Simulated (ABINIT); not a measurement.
# A GW chain in ABINIT: B2O3 (Cmc2_1), part 2 of 3

Aim: the G0W0 gap of B2O3 (Cmc2_1) on PBEsol, step by step.

ABINIT 10.8.3; PBEsol and many-body steps on it, plane waves. Known limits of the many-body steps: not at the basis limit; coarse k mesh.

So far. Step 2 (Ground state): The gap is indirect, with the least direct gap 0.29 eV higher.

## (3) Bands along the symmetry lines

Level of this step: DFT, PBEsol, plane waves, norm-conserving pseudopotentials (ABINIT).

Levels along a band path, at the cheap level, show where the edges lie and whether the meshes to come will hold them.

Input file run.abi:

```
acell 3*1.0 Angstrom
rprim 
  3.908652957500 -2.309224812200 0.000000000000
  3.908652957500 2.309224812200 0.000000000000
  0.000000000000 0.000000000000 4.133428500000
ntypat 2
znucl 5 8
natom 10
typat 1 1 1 1 2 2 2 2 2 2
xred 
  0.324448730000 0.005559930000 0.432205470000
  0.675551270000 0.994440070000 0.932205470000
  0.005559930000 0.324448730000 0.932205470000
  0.994440070000 0.675551270000 0.432205470000
  0.245118930000 0.754881070000 0.499814370000
  0.754881070000 0.245118930000 0.999814370000
  0.660523020000 0.921122190000 0.581586350000
  0.339476980000 0.078877810000 0.081586350000
  0.921122190000 0.660523020000 0.081586350000
  0.078877810000 0.339476980000 0.581586350000
pp_dirpath "pseudos"
pseudos "B.upf, O.upf"
ecut 36
iscf -2
irdden 1
kptopt 0
nkpt 48
kpt 
  0.00000000 0.00000000 0.00000000
  0.12500000 0.12500000 0.00000000
  0.25000000 0.25000000 0.00000000
  0.37500000 0.37500000 0.00000000
  0.50000000 0.50000000 0.00000000
  0.54068485 0.45931515 0.00000000
  0.58136970 0.41863030 0.00000000
  0.62205455 0.37794545 0.00000000
  0.66273940 0.33726060 0.00000000
  0.33726060 -0.33726060 0.00000000
  0.25294545 -0.25294545 0.00000000
  0.16863030 -0.16863030 0.00000000
  0.08431515 -0.08431515 0.00000000
  0.00000000 0.00000000 0.00000000
  0.00000000 0.00000000 -0.12500000
  0.00000000 0.00000000 -0.25000000
  0.00000000 0.00000000 -0.37500000
  0.00000000 0.00000000 -0.50000000
  0.08431515 -0.08431515 -0.50000000
  0.16863030 -0.16863030 -0.50000000
  0.25294545 -0.25294545 -0.50000000
  0.33726060 -0.33726060 -0.50000000
  0.66273940 0.33726060 -0.50000000
  0.62205455 0.37794545 -0.50000000
  0.58136970 0.41863030 -0.50000000
  0.54068485 0.45931515 -0.50000000
  0.50000000 0.50000000 -0.50000000
  0.50000000 0.50000000 -0.37500000
  0.50000000 0.50000000 -0.25000000
  0.50000000 0.50000000 -0.12500000
  0.50000000 0.50000000 0.00000000
  0.00000000 0.00000000 0.00000000
  0.12500000 0.00000000 0.00000000
  0.25000000 0.00000000 0.00000000
  0.37500000 0.00000000 0.00000000
  0.50000000 0.00000000 0.00000000
  0.50000000 0.00000000 -0.12500000
  0.50000000 0.00000000 -0.25000000
  0.50000000 0.00000000 -0.37500000
  0.50000000 0.00000000 -0.50000000
  0.37500000 0.00000000 -0.50000000
  0.25000000 0.00000000 -0.50000000
  0.12500000 0.00000000 -0.50000000
  0.00000000 0.00000000 -0.50000000
  0.12500000 0.12500000 -0.50000000
  0.25000000 0.25000000 -0.50000000
  0.37500000 0.37500000 -0.50000000
  0.50000000 0.50000000 -0.50000000
istwfk *1
nband 38
nbdbuf 9
tolwfr 1e-07
nstep 50
prtwf 0
prtvol 0
indata_prefix "in"
outdata_prefix "out"
tmpdata_prefix "tmp"
```

On the command line:

```bash
$ OMP_NUM_THREADS=1 mpirun -n 4 abinit run.abi > log
```

Numbers of over 12 decimals in the logs are rounded to 6 here.

Output:

```text
.Version 10.8.3 of ABINIT. v10.8.2 released Aug 2026.

 Symmetries : space group Cm c 2_1 (# 36); Bravais oC (1-face-center ortho.)
[... echo of the input left out ...]
== DATASET  1 ==================================================================
-   mpi_nproc: 4, omp_nthreads: 1 (-1 if OMP is not activated)

--- !DatasetInfo
iteration_state: {dtset: 1, }
dimensions: {natom: 10, nkpt: 48, mband: 38, nsppol: 1, nspinor: 1, nspden: 1, mpw: 5222, }
cutoff_energies: {ecut:  36.0, pawecutdg:  -1.0, }
electrons: {nelect:   4.80000000E+01, charge:   0.00000000E+00, occopt:   1.00000000E+00, tsmear:   1.00000000E-02, }

 Real(R)+Recip(G) space primitive vectors, cartesian coordinates (Bohr,Bohr^-1):
 R(1)=  7.3862836 -4.3638025  0.0000000  G(1)=  0.0676930 -0.1145790  0.0000000
 R(2)=  7.3862836  4.3638025  0.0000000  G(2)=  0.0676930  0.1145790  0.0000000
 R(3)=  0.0000000  0.0000000  7.8110478  G(3)=  0.0000000  0.0000000  0.1280238
 Unit cell volume ucvol=  5.0353580E+02 bohr^3
 Angles (23,13,12)=  9.00000000E+01  9.00000000E+01  6.11490279E+01 degrees

 getcut: wavevector=  0.0000  0.0000  0.0000  ngfft=  48  48  45
         ecut(hartree)=     36.000   => boxcut(ratio)=   2.07192

--- Pseudopotential description ------------------------------------------------
- B Generated using ONCVPSP code by D. R. Hamann
-  5.00000   3.00000  180301                  znucl, zion, pspdat
12 -116133 1 -1 1534                          pspcod,pspxc,lmax,lloc,mmax
     nproj     2     2     0
  pspatm : epsatm=    3.20154509
         --- l  ekb(1:nproj) -->
             0    8.466603    1.247630
             1   -3.609180   -0.822621
 pspatm: atomic psp has been read  and splines computed

- O Generated using ONCVPSP code by D. R. Hamann
-  8.00000   6.00000  180301                  znucl, zion, pspdat
12 -116133 2 -1 936                           pspcod,pspxc,lmax,lloc,mmax
     nproj     2     2     1
  pspatm : epsatm=    6.22910120
         --- l  ekb(1:nproj) -->
             0    6.050032    0.820363
[...]
2   -1.335834
 pspatm: atomic psp has been read  and splines computed

--------------------------------------------------------------------------------

================================================================================
 prteigrs : about to open file out_EIG
 Non-SCF case, kpt    1 (  0.00000  0.00000  0.00000), residuals and eigenvalues=
  2.02E-08  1.41E-08  6.55E-08  1.59E-08  2.30E-08  1.65E-08  8.34E-08  1.99E-08
  3.79E-08  5.23E-08  4.45E-08  6.18E-08  3.75E-08  1.93E-08  2.67E-08  9.48E-08
  7.94E-08  9.93E-08  4.22E-08  3.13E-08  5.86E-08  5.05E-08  5.89E-08  3.69E-08
[...]
6.00E-05  1.22E-07  6.41E-05  1.24E-04  2.30E-04  9.53E-04
 -6.9378E-01 -5.8381E-01 -5.7935E-01 -5.7108E-01 -5.3831E-01 -5.3400E-01
 -2.5237E-01 -2.3839E-01 -2.3129E-01 -1.7658E-01 -1.5676E-01 -1.3570E-01
[...]
--- !ResultsGS
iteration_state: {dtset: 1, }
comment   : Summary of ground state results
lattice_vectors:
- [  7.3862836,  -4.3638025,   0.0000000, ]
- [  7.3862836,   4.3638025,   0.0000000, ]
- [  0.0000000,   0.0000000,   7.8110478, ]
lattice_lengths: [   8.57904,    8.57904,    7.81105, ]
lattice_angles: [ 90.000,  90.000,  61.149, ] # degrees, (23, 13, 12)
lattice_volume:   5.0353580E+02
convergence: {deltae:  0.000E+00, res2:  0.000E+00, residm:  9.992E-08, diffor:  0.000E+00, }
etotal    :  -1.11068812E+02
entropy   :   0.00000000E+00
fermie    :   1.14656972E-01
cartesian_stress_tensor: null
pressure_GPa: null
xred      :
- [  3.2445E-01,   5.5599E-03,   4.3221E-01,  B]
- [  6.7555E-01,   9.9444E-01,   9.3221E-01,  B]
- [  5.5599E-03,   3.2445E-01,   9.3221E-01,  B]
- [  9.9444E-01,   6.7555E-01,   4.3221E-01,  B]
- [  2.4512E-01,   7.5488E-01,   4.9981E-01,  O]
- [  7.5488E-01,   2.4512E-01,   9.9981E-01,  O]
- [  6.6052E-01,   9.2112E-01,   5.8159E-01,  O]
- [  3.3948E-01,   7.8878E-02,   8.1586E-02,  O]
- [  9.2112E-01,   6.6052E-01,   8.1586E-02,  O]
- [  7.8878E-02,   3.3948E-01,   5.8159E-01,  O]
cartesian_forces: null
force_length_stats: {min: null, max: null, mean: null, }

 Integrated electronic density in atomic spheres:
 ------------------------------------------------
 Atom  Sphere_radius  Integrated_density
[...]
================================================================================

 ----iterations are completed or convergence reached----

 Mean square residual over all n,k,spin=   51.091E-09; max=  99.924E-09
 reduced coordinates (array xred) for   10 atoms
[...]
0.921122190000      0.660523020000      0.081586350000
       0.078877810000      0.339476980000      0.581586350000

 cartesian coordinates (angstrom) at end:
    1      1.289889    -0.736386     1.786490
    2      6.527417     0.736386     3.853205
    3      1.289889     0.736386     3.853205
[...]
9      6.182102    -0.601782     0.337231
   10      1.635204     0.601782     2.403946
 length scales=  1.889726125908  1.889726125908  1.889726125908 bohr
              =  1.000000000000  1.000000000000  1.000000000000 angstroms
 prteigrs : about to open file out_EIG
 Eigenvalues (hartree) for nkpt=  48  k points:
 kpt#   1, nband= 38, wtk=  1.00000, kpt=  0.0000  0.0000  0.0000 (reduced coord)
[...]
kpt#   2, nband= 38, wtk=  1.00000, kpt=  0.1250  0.1250  0.0000 (reduced coord)
[...]
kpt#   3, nband= 38, wtk=  1.00000, kpt=  0.2500  0.2500  0.0000 (reduced coord)
[...]
kpt#  47, nband= 38, wtk=  1.00000, kpt=  0.3750  0.3750 -0.5000 (reduced coord)
[...]
0.60138    0.60138    0.62451    0.62455    0.67966    0.69939
 kpt#  48, nband= 38, wtk=  1.00000, kpt=  0.5000  0.5000 -0.5000 (reduced coord)
[...]
0.00098    0.00098    0.05623    0.05623    0.06688    0.06688    0.09491    0.09492
   0.45723    0.45723    0.46371    0.46371    0.55356    0.55356    0.55452    0.55452
   0.61012    0.61013    0.61740    0.61740    0.68015    0.68058

== END DATASET(S) ==============================================================
================================================================================

 -outvars: echo values of variables after computation  --------
            nband          38
             nkpt          48
          spgroup          36
 [... the other variables as echoed above ...]

 Calculation completed.
```

Wall time 40 s (4 MPI ranks of Arm Neoverse V2, shared host); peak memory 0.42 GiB; 2.6 min of CPU time.

This step gave:

```
gap                        : 8.525 eV
k of the valence top       : 0, 0, -0.375
k of the conduction bottom : 0, 0, 0
least direct gap           : 8.796 eV
```

The gap is 8.525 eV, +0.020 eV from the run before at this level.

The electronic bands at the labelled points (eV, zero at the top of the highest filled band):

```
     point  band 21  band 22  band 23  band 24  band 25  band 26  band 27  band 28
         Γ    -1.41    -0.63    -0.29    -0.27     8.53     9.10     9.63    10.38
   halfway    -1.05    -0.69    -0.51    -0.46     8.99     9.05     9.32    10.56
         Y    -0.89    -0.78    -0.77    -0.42     9.10     9.51     9.68    10.28
   halfway    -0.96    -0.87    -0.84    -0.45     8.87     9.33    10.34    10.37
        F0    -1.15    -0.84    -0.79    -0.38     8.78     9.52    10.30    11.21
jump to Δ0    -1.15    -0.84    -0.79    -0.38     8.78     9.52    10.30    11.21
   halfway    -1.53    -0.73    -0.69    -0.07     9.28     9.37     9.84    10.41
         Γ    -1.41    -0.63    -0.29    -0.27     8.53     9.10     9.63    10.38
   halfway    -1.02    -0.84    -0.28    -0.09     9.46     9.60     9.73     9.83
         Z    -0.80    -0.80    -0.03    -0.03     8.90     8.90    10.55    10.55
   halfway    -1.02    -1.02    -0.09    -0.09     9.21     9.21    10.23    10.23
        B0    -1.13    -1.13    -0.40    -0.40     9.35     9.35     9.91     9.91
jump to G0    -1.13    -1.13    -0.40    -0.40     9.35     9.35     9.91     9.91
   halfway    -1.41    -1.41    -0.49    -0.49     9.32     9.32     9.64     9.64
         T    -1.28    -1.28    -0.52    -0.52     9.34     9.34     9.52     9.52
   halfway    -1.12    -0.98    -0.69    -0.45     9.21     9.23    10.18    10.20
         Y    -0.89    -0.78    -0.77    -0.42     9.10     9.51     9.68    10.28
 jump to Γ    -1.41    -0.63    -0.29    -0.27     8.53     9.10     9.63    10.38
   halfway    -1.44    -0.62    -0.56    -0.21     9.12     9.37     9.59    10.52
         S    -1.40    -0.77    -0.44    -0.22     9.58     9.67     9.70    10.46
   halfway    -0.81    -0.72    -0.41    -0.26     9.04     9.30    10.10    10.43
         R    -0.54    -0.54    -0.34    -0.34     9.44     9.44    10.28    10.28
   halfway    -0.88    -0.88    -0.08    -0.08     9.14     9.14    10.44    10.44
         Z    -0.80    -0.80    -0.03    -0.03     8.90     8.90    10.55    10.55
   halfway    -1.03    -1.03    -0.15    -0.15     9.04     9.04    10.18    10.18
         T    -1.28    -1.28    -0.52    -0.52     9.34     9.34     9.52     9.52
```

## (4) Empty states on the mesh, 3×3×2 mesh, 402 bands

The sums over transitions need many empty states on a uniform mesh; this step solves for them.

Input file run.abi:

```
acell 3*1.0 Angstrom
rprim 
  3.908652957500 -2.309224812200 0.000000000000
  3.908652957500 2.309224812200 0.000000000000
  0.000000000000 0.000000000000 4.133428500000
ntypat 2
znucl 5 8
natom 10
typat 1 1 1 1 2 2 2 2 2 2
xred 
  0.324448730000 0.005559930000 0.432205470000
  0.675551270000 0.994440070000 0.932205470000
  0.005559930000 0.324448730000 0.932205470000
  0.994440070000 0.675551270000 0.432205470000
  0.245118930000 0.754881070000 0.499814370000
  0.754881070000 0.245118930000 0.999814370000
  0.660523020000 0.921122190000 0.581586350000
  0.339476980000 0.078877810000 0.081586350000
  0.921122190000 0.660523020000 0.081586350000
  0.078877810000 0.339476980000 0.581586350000
pp_dirpath "pseudos"
pseudos "B.upf, O.upf"
ecut 36
ngkpt 3 3 2
nshiftk 1
shiftk 0 0 0
kptopt 1
chksymbreak 0
iscf -2
irdden 1
istwfk *1
nband 402
nbdbuf 36
tolwfr 1e-09
nstep 60
prtvol 0
indata_prefix "in"
outdata_prefix "out"
tmpdata_prefix "tmp"
```

Output:

```text
.Version 10.8.3 of ABINIT. v10.8.2 released Aug 2026.

 Symmetries : space group Cm c 2_1 (# 36); Bravais oC (1-face-center ortho.)
[... echo of the input left out ...]
== DATASET  1 ==================================================================
-   mpi_nproc: 4, omp_nthreads: 1 (-1 if OMP is not activated)

--- !DatasetInfo
iteration_state: {dtset: 1, }
dimensions: {natom: 10, nkpt: 8, mband: 402, nsppol: 1, nspinor: 1, nspden: 1, mpw: 5220, }
cutoff_energies: {ecut:  36.0, pawecutdg:  -1.0, }
electrons: {nelect:   4.80000000E+01, charge:   0.00000000E+00, occopt:   1.00000000E+00, tsmear:   1.00000000E-02, }

 Real(R)+Recip(G) space primitive vectors, cartesian coordinates (Bohr,Bohr^-1):
 R(1)=  7.3862836 -4.3638025  0.0000000  G(1)=  0.0676930 -0.1145790  0.0000000
 R(2)=  7.3862836  4.3638025  0.0000000  G(2)=  0.0676930  0.1145790  0.0000000
 R(3)=  0.0000000  0.0000000  7.8110478  G(3)=  0.0000000  0.0000000  0.1280238
 Unit cell volume ucvol=  5.0353580E+02 bohr^3
 Angles (23,13,12)=  9.00000000E+01  9.00000000E+01  6.11490279E+01 degrees

 getcut: wavevector=  0.0000  0.0000  0.0000  ngfft=  48  48  45
         ecut(hartree)=     36.000   => boxcut(ratio)=   2.07192

--- Pseudopotential description ------------------------------------------------
- B Generated using ONCVPSP code by D. R. Hamann
-  5.00000   3.00000  180301                  znucl, zion, pspdat
12 -116133 1 -1 1534                          pspcod,pspxc,lmax,lloc,mmax
     nproj     2     2     0
  pspatm : epsatm=    3.20154509
         --- l  ekb(1:nproj) -->
             0    8.466603    1.247630
             1   -3.609180   -0.822621
 pspatm: atomic psp has been read  and splines computed

- O Generated using ONCVPSP code by D. R. Hamann
-  8.00000   6.00000  180301                  znucl, zion, pspdat
12 -116133 2 -1 936                           pspcod,pspxc,lmax,lloc,mmax
     nproj     2     2     1
  pspatm : epsatm=    6.22910120
         --- l  ekb(1:nproj) -->
             0    6.050032    0.820363
[...]
2   -1.335834
 pspatm: atomic psp has been read  and splines computed

--------------------------------------------------------------------------------

================================================================================
 prteigrs : about to open file out_EIG
 Non-SCF case, kpt    1 (  0.00000  0.00000  0.00000), residuals and eigenvalues=
  1.67E-11  7.68E-10  7.52E-10  6.07E-10  1.28E-11  7.29E-10  3.53E-11  1.73E-11
  8.93E-10  2.47E-11  3.82E-11  4.62E-11  4.39E-11  5.08E-11  4.72E-11  6.26E-11
  4.57E-11  5.86E-11  8.69E-11  5.61E-11  8.18E-11  7.02E-11  7.06E-11  8.04E-11
[...]
1.10E-04  3.03E-03
 -6.9378E-01 -5.8381E-01 -5.7935E-01 -5.7108E-01 -5.3831E-01 -5.3400E-01
 -2.5237E-01 -2.3839E-01 -2.3129E-01 -1.7658E-01 -1.5676E-01 -1.3570E-01
 -9.7776E-02 -9.4129E-02 -6.2964E-02 -3.5529E-02  4.6867E-02  4.7640E-02
[...]
5.8498E+00  5.8671E+00  5.8951E+00  5.9096E+00  5.9233E+00  5.9338E+00
  5.9559E+00  5.9802E+00  5.9942E+00  6.0050E+00  6.0206E+00  6.0414E+00
 prteigrs : prtvol=0 or 1, do not print more k-points.

--- !ResultsGS
iteration_state: {dtset: 1, }
comment   : Summary of ground state results
lattice_vectors:
- [  7.3862836,  -4.3638025,   0.0000000, ]
- [  7.3862836,   4.3638025,   0.0000000, ]
- [  0.0000000,   0.0000000,   7.8110478, ]
lattice_lengths: [   8.57904,    8.57904,    7.81105, ]
lattice_angles: [ 90.000,  90.000,  61.149, ] # degrees, (23, 13, 12)
lattice_volume:   5.0353580E+02
convergence: {deltae:  0.000E+00, res2:  0.000E+00, residm:  9.973E-10, diffor:  0.000E+00, }
etotal    :  -1.11068812E+02
entropy   :   0.00000000E+00
fermie    :   1.14656972E-01
cartesian_stress_tensor: null
pressure_GPa: null
xred      :
- [  3.2445E-01,   5.5599E-03,   4.3221E-01,  B]
- [  6.7555E-01,   9.9444E-01,   9.3221E-01,  B]
- [  5.5599E-03,   3.2445E-01,   9.3221E-01,  B]
- [  9.9444E-01,   6.7555E-01,   4.3221E-01,  B]
- [  2.4512E-01,   7.5488E-01,   4.9981E-01,  O]
- [  7.5488E-01,   2.4512E-01,   9.9981E-01,  O]
- [  6.6052E-01,   9.2112E-01,   5.8159E-01,  O]
- [  3.3948E-01,   7.8878E-02,   8.1586E-02,  O]
- [  9.2112E-01,   6.6052E-01,   8.1586E-02,  O]
- [  7.8878E-02,   3.3948E-01,   5.8159E-01,  O]
cartesian_forces: null
force_length_stats: {min: null, max: null, mean: null, }

 Integrated electronic density in atomic spheres:
 ------------------------------------------------
 Atom  Sphere_radius  Integrated_density
[...]
================================================================================

 ----iterations are completed or convergence reached----

 Mean square residual over all n,k,spin=   33.000E-11; max=  99.730E-11
 reduced coordinates (array xred) for   10 atoms
[...]
0.921122190000      0.660523020000      0.081586350000
       0.078877810000      0.339476980000      0.581586350000

 cartesian coordinates (angstrom) at end:
    1      1.289889    -0.736386     1.786490
    2      6.527417     0.736386     3.853205
    3      1.289889     0.736386     3.853205
[...]
9      6.182102    -0.601782     0.337231
   10      1.635204     0.601782     2.403946
 length scales=  1.889726125908  1.889726125908  1.889726125908 bohr
              =  1.000000000000  1.000000000000  1.000000000000 angstroms
 prteigrs : about to open file out_EIG
 Eigenvalues (hartree) for nkpt=   8  k points:
 kpt#   1, nband=402, wtk=  0.05556, kpt=  0.0000  0.0000  0.0000 (reduced coord)
[...]
5.79216    5.80894    5.81562    5.83278    5.84222    5.84795    5.84982    5.86710
   5.89509    5.90964    5.92326    5.93379    5.95590    5.98018    5.99420    6.00505
   6.02057    6.04142
 prteigrs : prtvol=0 or 1, do not print more k-points.

== END DATASET(S) ==============================================================
================================================================================

 -outvars: echo values of variables after computation  --------
            nband         402
             nkpt           8
          spgroup          36
 [... the other variables as echoed above ...]

 Calculation completed.
```

Elapsed: 4 min, on 4 MPI ranks; peak memory 0.63 GiB.

Numbers from this step:

| Item | Value |
| --- | --- |
| gap | 8.555 eV |
| k of the valence top | 0, 0, 0.5 |
| k of the conduction bottom | 0, 0, 0 |
| least direct gap | 8.796 eV |
| k points computed | 8 |
| lowest point of the top converged band, above the valence top | 149.5421 eV |

On this mesh the gap is 8.555 eV. The earlier step found 8.505 eV, so this mesh misses an edge.

[end of part 2 of 3]

[Paths, hosts, dates, memory and timing lines, banners, echoed tables and standing remarks are left out of the program output.]

[Logs are printed without paths, hosts, clocks, repeated set-up lines and the standing remarks that a program may print on its own settings, such as how far it seeks lower states.]

[Runs of the session that timed out or met a known fault of the program may be left out.]

[Hosts, paths, dates, database ids (printed as entryN), source tags and the programs' standing remarks are cut or masked in the printed files.]

[G0W0 gaps are taken among the corrected bands and points alone; a level outside them can change the order at an edge.]

[Where the unnamed code stands beside ABINIT at settings called matched, ABINIT's density can come from a denser mesh and the files from another edition; pairs whose starting gaps differed by over 0.03 eV were left out, so agreement reads better than it is.]
